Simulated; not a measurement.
# BP (F-43m): V_B, q = −3, part 2 of 2

Wanted: the geometry of V_B at charge −3 in BP (F-43m), and the states that it brings. We take a cell of 54 host atoms with 1 B taken out.

Plane-wave PAW DFT, r2SCAN; relaxation and single points of a defect supercell at fixed charge in a uniform background.

So far: Starting point; Relaxing the atoms, r2SCAN.

### 3. Single point on the relaxed structure

Level of this step: plane-wave PAW DFT, r2SCAN; single point of a charged defect supercell on the structure relaxed with r2SCAN; PAW set soft_1.

This run also reports how far each state near the gap is spread, and the spin density at the nuclei.

The input, qm3_M2.point/input.yaml:

```yaml
crystal:
  checkpoint: "../qm3_M2.relax.run"
  host: checkpoint
total_charge: -3
basis:
  ecutwfc: 500
  xc_grid: 2
hamiltonian:
  xc: r2scan
  pseudopotentials: { kind: paw, paw: { folder: soft_1 } }
kpoints:
  mp_grid: { grid: [2, 2, 2], shift: [0.5, 0.5, 0.5] }
magnetization:
  spin_polarized: true
  initial_magnetization: 2
  spin_locking: { lock_magnetization: hard }
scf:
  occupations: { method: fixed }
  max_iter: 80
output:
  forces: true
  eigenvalues: true
  charged_corrections:
    epsilon: 9.31
    static_epsilon: 9.42
    defect_position: [0.666667, 0.333333, 0.666667]
  eigenstates: { localisation: true }
  populations: true
  efg: {}
checkpoint:
  read: "../qm3_M2.relax.run"
  write: "../qm3_M2.point.run"
  compress: false
  write_wavefunctions: false
  write_every: 100000
```

Started as:

```console
> dft run input.yaml --threads 8 --pin off --max-ram 15073MiB --backend cpu --events-out ev --progress --plain --runs-dir out
```

Numbers of over 12 decimals in the logs are rounded to 6 here.

What it wrote:

```text
[...]
crystal.checkpoint: the structure is that of <dir>, a `relax` run, at its step 6: its result, under r2scan at a charge of -3 e; 53 atoms read, 0 with a starting moment; crystal.structure_sha256 for this input is
[...]
Crystal: 53 atoms, lattice volume = 602.196 Å³
Basis set: ecut = 500 eV, 15353 PW (Γ), exchange–correlation on 144×144×144 points (8 copies of the dense FFT grid, shifted against one another)
Bands: 162, of which v1, the nominal top of the filled ones, is band 108 counted from 1 (107 counted from 0)
Symmetry: 1 space group operations
[...]
k-points: 4 of 8 (time reversal used)
[...]
Stability of the state it starts from, as read at its close in the collinear treatment: not read, because the mixer in use, unlike msr1, does not test its closes by its own steps (another_mixer); its run was given moments
Starting moments: Σ|m| = 2 μB on 53 of 53 sites; this step starts from the density that it was given
[...]
SCF iter   1: F=—  HF=-24557.311406 eV  |F-HF|=—  |Δ(HF+E_count)|=         —  Δρ=1.79e-7 (↑1.79e-7 ↓1.69e-7)  dr2=6.41e-10  dr2_τ=2.24e-12  dr2_m=7.17e-12  M=2.000 μB ∫|m|=2.019 μB  β_m=1.20  ethr=1.00e-12  ⟨swp⟩=3.5  Hψ=3066  notcnv=0
[...]
SCF iter   2: F=-24557.311406 eV  HF=-24557.311406 eV  |F-HF|=1.46e-11  |Δ(HF+E_count)|=  8.00e-11  Δρ=1.37e-7 (↑1.37e-7 ↓1.30e-7)  dr2=4.41e-10  dr2_τ=1.25e-12  dr2_m=4.40e-13  M=2.000 μB ∫|m|=2.019 μB  ethr=1.00e-12  ⟨swp⟩=1.0  Hψ=1328  notcnv=0
SCF 1 converged in 2 iterations: F = -24557.311406 eV  dr2 = 4.41e-10
[...]
this state was not tested for a lower state beside it, because the mixer in use, unlike msr1, does not test its closes by its own steps (another_mixer; see scf.mixing.algorithm and scf.lower_state_search)
SCF converged after 2 iterations
Magnetization: 2.0000 μB (109.0000 up, 107.0000 down)
Absolute magnetization: 2.0202 μB (∫|ρ↑−ρ↓|, with the PAW one-centre terms)
[...]
Per-site moments (μB) at R_I (Å): [(0.00592712, 0.798173), (0.017881, 0.797404), (0.00716098, 0.798764), [... 50 left out ...]
Free energy (F): -24557.311406 eV
[...]
Internal energy: -24557.311406 eV  (E = F + TS)
E sigma→0 (E₀):  -24557.311406 eV
Fermi energy:    11.054062 (↑ 11.389192, ↓ 10.718931) eV
[...]
--- Forces (eV/Å), atoms counted from 1 ---
  atom   1  B      0.00123072     0.00062936     0.00012530
  atom   2  P     -0.00451355    -0.00229610    -0.00353963
  [... 2 atoms left out ...]
  atom   5  B     -0.00321963     0.00998254    -0.00577923
  [... 3 atoms left out ...]
  atom   9  B     -0.00012267    -0.00397578     0.00177426
  [... 12 atoms left out ...]
  atom  22  P     -0.00497775     0.01037201    -0.01705483
  [... 1 atom left out ...]
  atom  24  P     -0.00792183     0.00956690    -0.00813419
  atom  25  B      0.00458820     0.00174673    -0.00199266
  [... 2 atoms left out ...]
  atom  28  P     -0.00710218    -0.00121684     0.00722689
  [... 6 atoms left out ...]
  atom  35  B      0.01012486    -0.00537922    -0.00146516
  [... 4 atoms left out ...]
  atom  40  P     -0.00490464    -0.00452903     0.00254491
  [... 4 atoms left out ...]
  atom  45  B     -0.00213685    -0.00370019     0.01556747
  [... 4 atoms left out ...]
  atom  50  B      0.00170365    -0.00082940     0.00422248
  [... 3 atoms left out ...]
  max |Σ_I F_I| component: 2.16e-3 eV/Å
--- PAW observables at the nuclei: V_zz in 10²¹ V/m², potentials from the cell's mean, atoms counted from 1 ---
  [... 8 lines on atoms farther from the defect left out ...]
  atom   5  B  V_zz =    -0.231729   η = 0.5889   by run symmetry: allowed
            electrostatic potential = -326.511736 V   contact ρ = 485.249561 e/Å³   contact ρ_s (e/Å³): all electrons +0.123895, valence +0.136677
  [... 6 lines on atoms farther from the defect left out ...]
  atom   9  B  V_zz =    -0.274246   η = 0.0934   by run symmetry: allowed
[...]
atom  22  P  V_zz =    -7.995524   η = 0.0051   by run symmetry: allowed
[...]
atom  24  P  V_zz =    -5.096842   η = 0.0628   by run symmetry: allowed
[...]
atom  25  B  V_zz =    -0.261660   η = 0.2267   by run symmetry: allowed
[...]
atom  28  P  V_zz =    -3.228490   η = 0.2411   by run symmetry: allowed
[...]
atom  35  B  V_zz =    -0.230345   η = 0.6435   by run symmetry: allowed
[...]
atom  40  P  V_zz =    -3.350686   η = 0.2612   by run symmetry: allowed
[...]
atom  45  B  V_zz =    -0.355067   η = 0.4979   by run symmetry: allowed
[...]
atom  50  B  V_zz =    -0.271484   η = 0.1051   by run symmetry: allowed
[...]
--- Charged-cell corrections in eV (Makov–Payne, q = -3.000 e, ε = 9.310 of the electrons, 9.420 with the ions) ---
[...]
E_corr1          = +2.380537  (monopole, q²α_M/2εL)
  F Makov-Payne    = n/a  (the rows are of the electrons' constant alone; dft place-levels tells what screens the charge)
[...]
--- Band table (eV; the first three rows and the last of 8) ---
[...]
[... further k-points left out ...]
--- Löwdin populations: 53 sites ---
  site symbol       q [e]    m [muB]
     0      B      3.7060     0.0175
     1      P      4.2990     0.0386
  [... 2 atoms left out ...]
     4      B      3.6899     0.0408
  [... 3 atoms left out ...]
     8      B      3.7018     0.0275
  [... 12 atoms left out ...]
    21      P      4.7447     0.0096
  [... 1 atom left out ...]
    23      P      4.6626     0.1786
    24      B      3.6967     0.0310
  [... 2 atoms left out ...]
    27      P      4.6142     0.2654
  [... 6 atoms left out ...]
    34      B      3.6918     0.0434
  [... 4 atoms left out ...]
    39      P      4.6171     0.2621
  [... 4 atoms left out ...]
    44      B      3.7026     0.0263
  [... 4 atoms left out ...]
    49      B      3.6993     0.0234
  [... 3 atoms left out ...]
  spilling = 0.009726 (of n_electrons = 216.000000)
```

Elapsed: 24 s, on 8 threads of Intel Xeon Platinum 8375C at 2.90GHz (Ice Lake), shared host; peak memory 4.4 GiB.

From eigenstates.tsv, first k-point; energies on the run's zero. The participation number counts the atoms that a state is spread over, of 53; bands count from 0.

| spin | band | energy (eV) | occupation | participation | largest share on | share |
| --- | --- | --- | --- | --- | --- | --- |
| down | 101 | 8.380 | 1.00 | 40.6 | P22 | 0.05 |
| down | 102 | 8.419 | 1.00 | 46.6 | P47 | 0.03 |
| down | 103 | 9.087 | 1.00 | 44.3 | P24 | 0.04 |
| down | 104 | 9.099 | 1.00 | 44.7 | P40 | 0.03 |
| down | 105 | 10.046 | 1.00 | 7.0 | P22 | 0.34 |
| down | 106 | 10.719 | 1.00 | 8.7 | P24 | 0.30 |
| down | 107 | 10.845 | 0.00 | 9.3 | P28 | 0.22 |
| down | 108 | 11.486 | 0.00 | 51.3 | P24 | 0.03 |
| down | 109 | 11.504 | 0.00 | 50.7 | P28 | 0.03 |
| down | 110 | 11.530 | 0.00 | 49.8 | P14 | 0.03 |
| down | 111 | 11.812 | 0.00 | 47.1 | P36 | 0.03 |
| up | 103 | 9.011 | 1.00 | 41.7 | P40 | 0.05 |
| up | 104 | 9.018 | 1.00 | 42.1 | P24 | 0.06 |
| up | 105 | 9.941 | 1.00 | 6.8 | P22 | 0.35 |
| up | 106 | 10.362 | 1.00 | 9.8 | P40 | 0.22 |
| up | 107 | 10.395 | 1.00 | 8.9 | P24 | 0.29 |
| up | 108 | 11.389 | 1.00 | 51.5 | P18 | 0.03 |
| up | 109 | 11.417 | 0.00 | 51.3 | P8 | 0.03 |
| up | 110 | 11.462 | 0.00 | 49.8 | P14 | 0.03 |
| up | 111 | 11.732 | 0.00 | 46.9 | P38 | 0.03 |
| up | 112 | 11.752 | 0.00 | 46.9 | P26 | 0.03 |
| up | 113 | 11.852 | 0.00 | 43.8 | P14 | 0.04 |

Under r2SCAN at the first k-point of a 2×2×2 shifted mesh, the highest filled state is spin up, spread over 51 of 53 atoms, and the lowest empty one, 0.54 eV below it, is spin down, spread over 9 of 53 atoms.

Valence electrons by atom (Löwdin), nearest atoms first, with the excess over far atoms of the same element, which can also hold differences between inequivalent host sites (the log counts sites from 0):

| atom | distance from the centre (Å) | electrons | excess |
| --- | --- | --- | --- |
| P28 | 1.84 | 4.614 | 0.313 |
| P22 | 1.84 | 4.745 | 0.444 |
| P40 | 1.85 | 4.617 | 0.316 |
| P24 | 1.85 | 4.663 | 0.362 |
| B35 | 3.12 | 3.692 | -0.017 |
| B5 | 3.13 | 3.690 | -0.019 |
| B50 | 3.13 | 3.699 | -0.009 |
| B25 | 3.14 | 3.697 | -0.012 |

The largest moments in the atoms' spheres: P28 0.09, P40 0.09, P24 0.06, B35 0.03, B5 0.03, B37 0.02 μB.

Contact couplings A = (2/3) μ0 ge μB gN μN ρs / (2S h), for each element's most abundant magnetic isotope:

| atom | isotope | distance from the centre (Å) | contact spin density (e/Å³) | A (MHz) |
| --- | --- | --- | --- | --- |
| P28 | 31P | 1.84 | 1.97 | 263.9 |
| P40 | 31P | 1.85 | 1.92 | 258.2 |
| P24 | 31P | 1.85 | 1.15 | 154.9 |
| P20 | 31P | 4.87 | 0.320 | 43.0 |
| P4 | 31P | 4.86 | 0.282 | 37.8 |
| P16 | 31P | 4.86 | 0.244 | 32.8 |
| P18 | 31P | 5.80 | 0.230 | 30.9 |
| P34 | 31P | 4.86 | 0.228 | 30.7 |
| P38 | 31P | 3.69 | 0.213 | 28.6 |
| P32 | 31P | 4.86 | 0.212 | 28.5 |

From the caveats of place-levels on the r2SCAN run of this state at a 2×2×2 shifted mesh, each cut to its opening words:

- charge −3 (2 μB): it parts from the run at its places by a charge that spreads by about 1.8 Å along one vector (1.3 Å or more is wide), by its potential at epsilon 9.31, taken [...]
- charge −3 (2 μB): its alignment with the host at atomic sites is doubtful: the mean over the far sites moves by +0.1217 eV from their farther parts to their nearer, more than [...]
- charge −3 (2 μB): its moments are held at its close (magnetization.spin_locking), by a field of 0.393 eV a Bohr magneton, and its energy and levels are of the state that this [...]
- charge −3 (2 μB): filled levels lie above empty ones at the fixed electron count
- charge −3 (2 μB): flagged: stability check not made

### 4. Results

```json
{"charge": "−3", "total moment": "2.00 μB, locked in the input", "energy over the lowest state of this charge, uncorrected": "0.74 eV", "energy gained in the first finished relaxation of this state as set up": "1.63 eV, from the randomly displaced start", "largest displacement from the ideal sites": "0.10 Å", "atoms nearest to the centre": "P 1.84, P 1.84, P 1.85, P 1.85, B 3.12, B 3.13, B 3.13, B 3.14, B 3.14, B 3.14, B 3.15, B 3.15, B 3.15, B 3.15 Å", "highest filled state at the first k-point": "spin up, spread over 51 of 53 atoms", "lowest empty state at the first k-point": "0.54 eV below it, spin down, spread over 9 of 53 atoms"}
```

**Reading.** At charge −3 the cell relaxes by 1.63 eV from its start (a figure that depends in part on that start) in its first finished relaxation; after the last one (r2SCAN) atoms stand up to 0.10 Å from the ideal sites; at the first k-point the highest filled state is spread over 51 of 53 atoms and the lowest empty one lies 0.54 eV below it. place-levels (r2SCAN) holds charge −3 at 0 μB (lowest) and 2 μB (0.63 eV over the lowest), and puts (−2/−3) at 1.35 eV (with band filling) (no change of the lowest state) above the valence top, with a gap of 1.34 eV. Another run of this charge, with another spin or start, lies 0.74 eV lower under r2SCAN at a 2×2×2 shifted mesh, so this is not the ground state. The energy fell by 1.632 eV from the randomly displaced start; against the sites as typed, P28 ends farthest off, by 0.10 Å, once the mean shift is taken out. Under r2SCAN the spin or a carrier reads as spread out; as far as it is, those hyperfine couplings shrink as the cell grows and aren't those of a centre alone. What this leaves open: r2SCAN makes the gap too small and tends to spread out bound carriers.

[Logs are printed without paths, hosts, clocks, repeated set-up lines and the standing remarks that a program may print on its own settings, such as how far it seeks lower states.]

[Hosts, paths, dates, database ids (printed as entryN), source tags and the programs' standing remarks are cut or masked in the printed files.]

[A defect's name tells the site on which it was built; relaxed atoms can leave that site.]

[For some hosts the program warned that the k-mesh of the response run may be too coarse for force constants and the static dielectric constant; such warnings are not shown here.]
